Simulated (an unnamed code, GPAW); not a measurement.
**SiO2 (model structure): what the settings do to the optical spectrum**

Settings are changed, step by step, from a base run on SiO2 (model structure). The structure is a model built here, which may or may not match a known phase. The cell is first relaxed with the unnamed code.

Program: GPAW 26.7.0. Level of theory: DFT, LDA, plane-wave PAW (GPAW data sets), scalar-relativistic, RPA, optical limit. Results are calculated unless marked as measured.

## 1. Set-up

The cell holds 3 atoms: 1 Si and 2 O. Its edges and angles: a = 2.933 Å, b = 2.933 Å, c = 27.484 Å, α = 90.0°, β = 90.0°, γ = 60.0°. All Sn replaced by Si in a single layer of SnO2. Vacuum lies along c. The height across the vacuum is the one that the program set for its solve, not the one typed.

## 2. Relaxation

Spectra hang on bond lengths, so the cell is first brought to its minimum.

This step: DFT, LDA, plane-wave PAW, default files, scalar-relativistic, relaxation (unnamed code).

input.yaml reads:

```yaml
crystal:
  lattice:
    - [2.9334426419, 0.0, 0.0]
    - [1.4667213209, 2.5404358484, 0.0]
    - [0.0, 0.0, 18.03074667]
  atoms:
    - { symbol: Si, position: [0.3333333333, 0.3333333333, 0.5] }
    - { symbol: O, position: [0.0, 0.0, 0.44892309] }
    - { symbol: O, position: [0.6666666667, 0.6666666667, 0.55107691] }
  periodic: [true, true, false]
kpoints:
  mp_grid: { grid: [9, 9, 1] }
scf:
  occupations: { method: fermi_dirac, width: 0.05 }
hamiltonian:
  xc: lda
output:
  forces: true
  stress: true
relax:
  f_tol: 0.02
  max_steps: 50
  cell: {}
```

Command:

```bash
$ dft run input.yaml --threads 1 --pin off --max-ram 4096MiB --backend cpu --events-out ev --progress --plain --runs-dir out
```

Numbers of over 12 decimals in the logs are rounded to 6 here.

The program printed:

```text
[...]
F+E_penalty+E_count = -1722.02626235 eV   max|allowed force component| = 5.889e-5 eV/Å   (the final SCF, on the basis selected at the relaxed cell)
  cell:  # Å, volume = 168.4438 Å³
    - [2.660257, 2.617909351471589e-11, 0]
    - [1.330129, 2.303850, 0]
    - [0, 0, 27.483819]
  atoms:
    - { symbol: Si, position: [0.333333, 0.333333, 0.328025] }
    - { symbol: O, position: [3.34785299205236e-19, 1.4761587266098667e-19, 0.295253] }
    - { symbol: O, position: [0.666667, 0.666667, 0.360796] }
[key lines of the parts left out:]
SCF converged after 5 iterations
Free energy (F): -1722.026262 eV
Fermi energy:    -5.671883 eV
P = ½ c Tr σ = -0.0095 N/m
```

Run time: 14 s. Hardware: 1 thread of Arm Neoverse V2, shared host; peak memory 0.34 GiB.

With the open boundary the program solves in a cell lengthened to 27.5 Å along the normal; volumes below are of that cell.

Relaxation path:

```csv
step,energy less that of the first step (eV),largest force component (eV/Å),volume (Å³)
1,0.0000,1.8827,204.82
2,-0.7526,1.8892,184.98
3,-1.0284,1.9151,166.48
4,-1.1390,0.3493,169.85
5,-1.1450,0.0367,169.00
6,-1.1450,0.0012,168.98
7*,-1.1309,0.0091,168.98
8,-1.1319,0.0017,168.33
9,-1.1318,0.0004,168.44
10*,-1.1311,0.0001,168.44
```

Relaxation steps marked * repeat the geometry before them on a plane-wave basis chosen anew for their cell, so energy and pressure can jump there.

The run keeps the 12 symmetry operations that it works with, so distortions that break them were not tested.

```csv
cell as run,before,after,change
a (Å),2.933,2.660,-9.3 %
b (Å),2.933,2.660,-9.3 %
```

The atoms that moved most (Å, along periodic axes as changes of fractional coordinates times the final cell, across vacuum about the mean position):

```
atom     dx     dy      dz  length
  O3  0.000  0.000  -0.020   0.020
  O2  0.000  0.000   0.020   0.020
```

The relaxed structure:

```
Si O
1.0
     2.66026    0.00000    0.00000
     1.33013    2.30385    0.00000
     0.00000    0.00000   27.48382
Si O
1 2
Direct
  0.33333 0.33333 0.32802
  0.00000 0.00000 0.29525
  0.66667 0.66667 0.36080
```

The relaxation ends with a largest force component of 5.9e-5 eV/Å.

## 3. Ground state

First the ground state: is it a metal or has it a gap?

This step: DFT, LDA, plane-wave PAW (GPAW data sets), scalar-relativistic, ground state (GPAW 26.7.0).

The cell differs from the one that the last finished run ended in (c 27.484 → 18.031 Å).

gs.py reads:

```python
from ase import Atoms
from ase.dft.bandgap import bandgap
from gpaw import GPAW, PW, FermiDirac

atoms = Atoms(['Si', 'O', 'O'],
              cell=[[2.660257379420, 0.000000000000, 0.000000000000],
                    [1.330128689710, 2.303850471183, 0.000000000000],
                    [0.000000000000, 0.000000000000, 18.030746670000]],
              scaled_positions=[[0.333333333333, 0.333333333333, 0.500000000000],
                                [0.000000000000, 0.000000000000, 0.450047095900],
                                [0.666666666667, 0.666666666667, 0.549952904100]],
              pbc=[True, True, False])
atoms.calc = GPAW(mode=PW(500), xc='LDA', kpts={'size': (10, 10, 1), 'gamma': True},
                  occupations=FermiDirac(0.05), maxiter=150, txt='gs.txt')
print('energy (eV)', atoms.get_potential_energy())
print('Fermi level (eV)', atoms.calc.get_fermi_level())
print('valence electrons', atoms.calc.get_number_of_electrons())
print('gap (eV)', bandgap(atoms.calc, output=None)[0])
print('direct gap (eV)', bandgap(atoms.calc, direct=True, output=None)[0])
atoms.calc.write('gs.gpw')
```

Command:

```bash
$ OMP_NUM_THREADS=1 python gs.py
```

The program printed:

```text
__  _  _
 | _ |_)|_||  |
 |__||  | ||/\| - 26.7.0

Versions:
  Python: 3.12.14
  ASE:    3.29.0
  Numpy:  2.5.5
  Scipy:  1.18.1
  Libxc:  7.0.0

Input parameters:
  mode=PW(ecut=500.0),
  kpts=MonkhorstPack(size=(10, 10, 1), gamma=True),
  maxiter=150,
  occupations=Occupations(name='fermi-dirac', width=0.05, fixmagmom=False),
  xc=XC(name='LDA')

Diagonalizing LCAO Hamiltonian
Converting LCAO to pw mode

[...]
|         10 |         3.158 |     0.000 |
|         11 |         3.197 |     0.000 |

Gap: 7.093 eV
Transition (v -> c):
  (s=0, k=4, n=7, [0.30, 0.20, 0.00]) -> (s=0, k=0, n=8, [0.00, 0.00, 0.00])
Direct/indirect transitions are different
Direct gap: 7.720 eV
Transition at: (s=0, k=0, n=7, [0.00, 0.00, 0.00])
vacuum-level: 3.407  # V

--- standard output ---
energy (eV) -24.709772
Fermi level (eV) -4.005790
valence electrons 16.0
gap (eV) 7.093040
direct gap (eV) 7.720477
[key lines of the parts left out:]
Converged in 9 steps
Free energy:     -24.709772
dipole moment: (-12.897220, -7.446214, -0.000005)  # |e|*Ang
```

Read-outs, printed or worked out from the files:

| Quantity | Value |
| --- | --- |
| energy | -24.71 eV |
| Fermi energy | -4.006 eV |
| gap on the k-mesh | 7.093 eV |
| direct gap on the mesh | 7.720 eV |
| electrons | 16 |

There is a gap, 7.09 eV on this mesh (points off the mesh can give less), so no carriers' term is needed.

## 4. Bands for the response

At the fixed density, many empty bands are solved on the mesh of the response, since the spectrum sums over them.

This step: DFT, LDA, plane-wave PAW (GPAW data sets), scalar-relativistic, bands at fixed density (GPAW 26.7.0).

nscf.py reads:

```python
from ase.dft.bandgap import bandgap
from gpaw import GPAW, FermiDirac

calc = GPAW('gs.gpw').fixed_density(kpts={'size': (30, 30, 1), 'gamma': True}, nbands=41, convergence={'bands': 35},
                                    occupations=FermiDirac(0.001), txt='nscf.txt')
print('gap (eV)', bandgap(calc, output=None)[0])
print('direct gap (eV)', bandgap(calc, direct=True, output=None)[0])
print('top band over the Fermi level (eV)', min(calc.get_eigenvalues(kpt=k)[34] for k in range(len(calc.get_ibz_k_points()))) - calc.get_fermi_level())
calc.write('full.gpw', mode='all')
```

Command:

```bash
$ OMP_NUM_THREADS=1 python nscf.py
```

The program printed:

```text
Diagonalizing LCAO Hamiltonian
Converting LCAO to pw mode
convergence criteria:
- Maximum integral of absolute [eigenst]ate change: 4e-08 eV^2 / valence electron
maximum number of iterations: 150

SCF iterations
|iter     |      energy | eigst |  dens |
|iter:   1||             | +3.50 |       |
|iter:   2||             | +2.10 |       |
|iter:   3||             | +0.90 |       |
[...]
|iter:  14||             | -6.64 |       |
|iter:  15||             | -7.17 |       |
|iter:  16||             | -7.64c|       |
SCF steps: 16
  __  _  _
 | _ |_)|_||  |
 |__||  | ||/\| - 26.7.0

Versions:
  Python: 3.12.14
  ASE:    3.29.0
  Numpy:  2.5.5
  Scipy:  1.18.1
  Libxc:  7.0.0

Input parameters:
  mode=PW(ecut=500.0),
  convergence={'bands': 35},
  gpts=array([14, 14, 96]),
  kpts=MonkhorstPack(size=(30, 30, 1), gamma=True),
  maxiter=150,
  nbands=41,
  occupations=Occupations(name='fermi-dirac', width=0.001, fixmagmom=False),
  parallel={},
  xc=XC(name='LDA')

--- standard output ---
gap (eV) 7.072485
direct gap (eV) 7.720477
top band over the Fermi level (eV) 22.319660
```

Numbers from this step:

```
gap on the k-mesh : 7.072 eV
```

## 5. Dielectric function, RPA

Transitions between filled and empty bands, summed over the zone, give the optical response, so mesh, band count and broadening shape it.

The induced potential is part of this response.

This step: DFT, LDA, plane-wave PAW (GPAW data sets), scalar-relativistic, RPA, optical limit (GPAW 26.7.0).

df.py reads:

```python
from gpaw.response.df import DielectricFunction

df = DielectricFunction('full.gpw', frequencies={'type': 'nonlinear', 'domega0': 0.03, 'omega2': 8},
                        ecut=30,
                        eta=0.05,
                        nbands=35,
                        truncation='2D',
                        txt='df.txt')
for direction in ['x', 'z']:
    df.get_polarizability(xc='RPA', direction=direction, filename=f'df_{direction}.csv')
```

Command:

```bash
$ OMP_NUM_THREADS=1 python df.py
```

The program printed:

```text
Using integrator: PointIntegrator
NonLinearFrequencyDescriptor(from 0.000 to 55.685 eV, 479 points)
Nonperiodic BCs:  [False False  True]
Using integrator: PointIntegrator
NonLinearFrequencyDescriptor(from 0.000 to 55.685 eV, 479 points)
Nonperiodic BCs:  [False False  True]

Calculating chi0 body with:
    Ground state adapter containing:
    Number of spins: 1
    Number of kpoints: 900
    Number of irreducible kpoints: 91
    Number of completely occupied states: 8
    Number of partially occupied states: 8

    Linear response parametrization:
    q_c: [0.0, 0.0, 0.0]
[...]
Calculating chi0 optical extensions with:
    Ground state adapter containing:
    Number of spins: 1
    Number of kpoints: 900
    Number of irreducible kpoints: 91
    Number of completely occupied states: 8
    Number of partially occupied states: 8

    Linear response parametrization:
    Number of frequency points: 479
    Planewave cutoff: 30.0
    Number of bands: 35
    Number of planewaves: 35
    Broadening (eta): 0.05
Integrating chi0 head and wings.

Symmetries of q_c:
    Direct symmetries (Uq -> q): 6
    Indirect symmetries (TUq -> q): 6
In total 12 allowed symmetries.

91 groups of equivalent kpoints. 89.888889% reduction.

Integral kind: spectral function wings
```

Numbers from this step:

* static polarisability along x: 0.7828 Å

The absorbance of the free sheet, E ∥ x has structure finer than the step of the table below, so its rows give means over 0.5 eV, whole bins alone (the curve runs from 0 to 19.9 eV). Peaks (eV: height): 12.26: 20.7, 13.34: 16.3, 14.77: 14.6, 16.34: 17.0.

Sum at mesh points, not converged in k; values under the direct gap are tails of Lorentzian lines. Table of absorbance of the free sheet, E ∥ x by photon energy; means over each step:

```
photon energy (eV)  absorbance of the free sheet, E ∥ x (%)
               2.5                                  0.00207
               3.0                                  0.00311
               3.5                                  0.00448
               4.0                                  0.00627
               4.5                                  0.00862
               5.0                                   0.0118
               5.5                                   0.0162
               6.0                                   0.0226
               6.5                                   0.0329
               7.0                                   0.0528
               7.5                                    0.124
               8.0                                     1.63
               8.5                                     2.36
               9.0                                     2.98
               9.5                                     4.27
              10.0                                     4.89
              10.5                                     4.81
              11.0                                     7.12
              11.5                                     9.76
              12.0                                     16.1
              12.5                                     18.1
              13.0                                     12.6
              13.5                                     11.4
              14.0                                     11.6
              14.5                                     12.7
              15.0                                     12.3
              15.5                                     11.5
              16.0                                     13.8
              16.5                                     16.1
              17.0                                     13.3
              17.5                                     11.6
              18.0                                     10.1
              18.5                                     9.90
              19.0                                     8.28
              19.5                                     6.69
```

## 6. Coarser mesh, 18×18×1

The spectrum is a sum over the zone, so the mesh is the first thing to converge.

This step: DFT, LDA, plane-wave PAW (GPAW data sets), scalar-relativistic, bands at fixed density (GPAW 26.7.0).

Edit nscf.py of step 4 so:

```diff
@@ -3,3 +3,3 @@
 
-calc = GPAW('gs.gpw').fixed_density(kpts={'size': (30, 30, 1), 'gamma': True}, nbands=41, convergence={'bands': 35},
+calc = GPAW('gs.gpw').fixed_density(kpts={'size': (18, 18, 1), 'gamma': True}, nbands=41, convergence={'bands': 35},
                                     occupations=FermiDirac(0.001), txt='nscf.txt')
```

Command:

```bash
$ OMP_NUM_THREADS=1 python nscf.py
```

The program printed:

```text
Diagonalizing LCAO Hamiltonian
Converting LCAO to pw mode
convergence criteria:
- Maximum integral of absolute [eigenst]ate change: 4e-08 eV^2 / valence electron
maximum number of iterations: 150

SCF iterations
|iter     |      energy | eigst |  dens |
|iter:   1||             | +3.50 |       |
|iter:   2||             | +2.11 |       |
|iter:   3||             | +0.90 |       |
[...]
|iter:  14||             | -6.62 |       |
|iter:  15||             | -7.09 |       |
|iter:  16||             | -7.55c|       |
SCF steps: 16
  __  _  _
 | _ |_)|_||  |
 |__||  | ||/\| - 26.7.0

Versions:
  Python: 3.12.14
  ASE:    3.29.0
  Numpy:  2.5.5
  Scipy:  1.18.1
  Libxc:  7.0.0

Input parameters:
  mode=PW(ecut=500.0),
  convergence={'bands': 35},
  gpts=array([14, 14, 96]),
  kpts=MonkhorstPack(size=(18, 18, 1), gamma=True),
  maxiter=150,
  nbands=41,
  occupations=Occupations(name='fermi-dirac', width=0.001, fixmagmom=False),
  parallel={},
  xc=XC(name='LDA')

--- standard output ---
gap (eV) 7.075057
direct gap (eV) 7.720477
top band over the Fermi level (eV) 22.320998
```

Numbers from this step:

- gap on the k-mesh: 7.075 eV

## 7. Dielectric function on the coarser mesh, 18×18×1

This step: DFT, LDA, plane-wave PAW (GPAW data sets), scalar-relativistic, RPA, optical limit (GPAW 26.7.0).

Edit df.py of step 5 so:

```diff
@@ -8,3 +8,3 @@
                         txt='df.txt')
-for direction in ['x', 'z']:
+for direction in ['x']:
     df.get_polarizability(xc='RPA', direction=direction, filename=f'df_{direction}.csv')
```

Command:

```bash
$ OMP_NUM_THREADS=1 python df.py
```

The program printed:

```text
Using integrator: PointIntegrator
NonLinearFrequencyDescriptor(from 0.000 to 55.685 eV, 479 points)
Nonperiodic BCs:  [False False  True]
Using integrator: PointIntegrator
NonLinearFrequencyDescriptor(from 0.000 to 55.685 eV, 479 points)
Nonperiodic BCs:  [False False  True]

Calculating chi0 body with:
    Ground state adapter containing:
    Number of spins: 1
    Number of kpoints: 324
    Number of irreducible kpoints: 37
    Number of completely occupied states: 8
    Number of partially occupied states: 8

    Linear response parametrization:
    q_c: [0.0, 0.0, 0.0]
[...]
Calculating chi0 optical extensions with:
    Ground state adapter containing:
    Number of spins: 1
    Number of kpoints: 324
    Number of irreducible kpoints: 37
    Number of completely occupied states: 8
    Number of partially occupied states: 8

    Linear response parametrization:
    Number of frequency points: 479
    Planewave cutoff: 30.0
    Number of bands: 35
    Number of planewaves: 35
    Broadening (eta): 0.05
Integrating chi0 head and wings.

Symmetries of q_c:
    Direct symmetries (Uq -> q): 6
    Indirect symmetries (TUq -> q): 6
In total 12 allowed symmetries.

37 groups of equivalent kpoints. 88.580247% reduction.

Integral kind: spectral function wings
```

The sum runs over mesh points 0.15 Å⁻¹ apart with no interpolation, so peaks are partly noise of the mesh and static values carry its error.

The absorbance of the free sheet has structure finer than the step of the table below, so its rows give means over 0.5 eV, whole bins alone (the curve runs from 0 to 19.9 eV). Peaks (eV: height): base run 12.26: 20.7, 13.34: 16.3, 14.77: 14.6, 16.34: 17.0; dielectric function on the coarser mesh, 18×18×1 11.03: 10.1, 11.48: 12.0, 12.18: 20.0, 12.67: 21.9, 13.51: 19.9, 14.77: 16.1, 16.44: 16.8.

The runs together. Absorbance of the free sheet against photon energy; means over each step:

| photon energy (eV) | base run (%) | dielectric function on the coarser mesh, 18×18×1 (%) |
| --- | --- | --- |
| 2.5 | 0.00207 | 0.00207 |
| 3.0 | 0.00311 | 0.00311 |
| 3.5 | 0.00448 | 0.00448 |
| 4.0 | 0.00627 | 0.00627 |
| 4.5 | 0.00862 | 0.00862 |
| 5.0 | 0.0118 | 0.0118 |
| 5.5 | 0.0162 | 0.0162 |
| 6.0 | 0.0226 | 0.0226 |
| 6.5 | 0.0329 | 0.0329 |
| 7.0 | 0.0528 | 0.0528 |
| 7.5 | 0.124 | 0.126 |
| 8.0 | 1.63 | 1.60 |
| 8.5 | 2.36 | 2.71 |
| 9.0 | 2.98 | 2.64 |
| 9.5 | 4.27 | 3.94 |
| 10.0 | 4.89 | 5.35 |
| 10.5 | 4.81 | 4.40 |
| 11.0 | 7.12 | 7.44 |
| 11.5 | 9.76 | 9.32 |
| 12.0 | 16.1 | 16.5 |
| 12.5 | 18.1 | 19.3 |
| 13.0 | 12.6 | 10.2 |
| 13.5 | 11.4 | 13.5 |
| 14.0 | 11.6 | 9.58 |
| 14.5 | 12.7 | 13.0 |
| 15.0 | 12.3 | 12.8 |
| 15.5 | 11.5 | 10.6 |
| 16.0 | 13.8 | 14.5 |
| 16.5 | 16.1 | 15.8 |
| 17.0 | 13.3 | 13.0 |
| 17.5 | 11.6 | 11.9 |
| 18.0 | 10.1 | 10.2 |
| 18.5 | 9.90 | 9.71 |
| 19.0 | 8.28 | 8.33 |
| 19.5 | 6.69 | 6.66 |

The static polarisability stays at 0.783 Å.

## 8. Summary of results

```json
{
  "static polarisability along x": "0.783 Å"
}
```

What this shows: The static polarisability changes by under 1 % in “dielectric function on the coarser mesh, 18×18×1”. On the mesh the gap is 7.07 eV and the least direct gap 7.72 eV, so on this mesh the band edges lie at different points. Excitons and phonon-assisted transitions are missing; LDA gaps are as a rule too small, which pulls the onset down and the polarisability up. GPAW gives the polarisability directly, with the Coulomb interaction cut off across the sheet. In this version of GPAW the matrix elements of the optical limit are incomplete, which can lower ε − 1 by up to a tenth where first-row anions or d states rule, and shift it by more in d metals. In the base run the sum runs over mesh points 0.09 Å⁻¹ apart with no interpolation, so peaks are partly noise of the mesh and static values carry its error.

[Machine, clock and banner lines and Python warnings are left out of the logs.]

[Logs are printed without paths, hosts, clocks, repeated set-up lines and the standing remarks that a program may print on its own settings, such as how far it seeks lower states.]

[Hosts, paths, dates, database ids (printed as entryN), source tags and the programs' standing remarks are cut or masked in the printed files.]
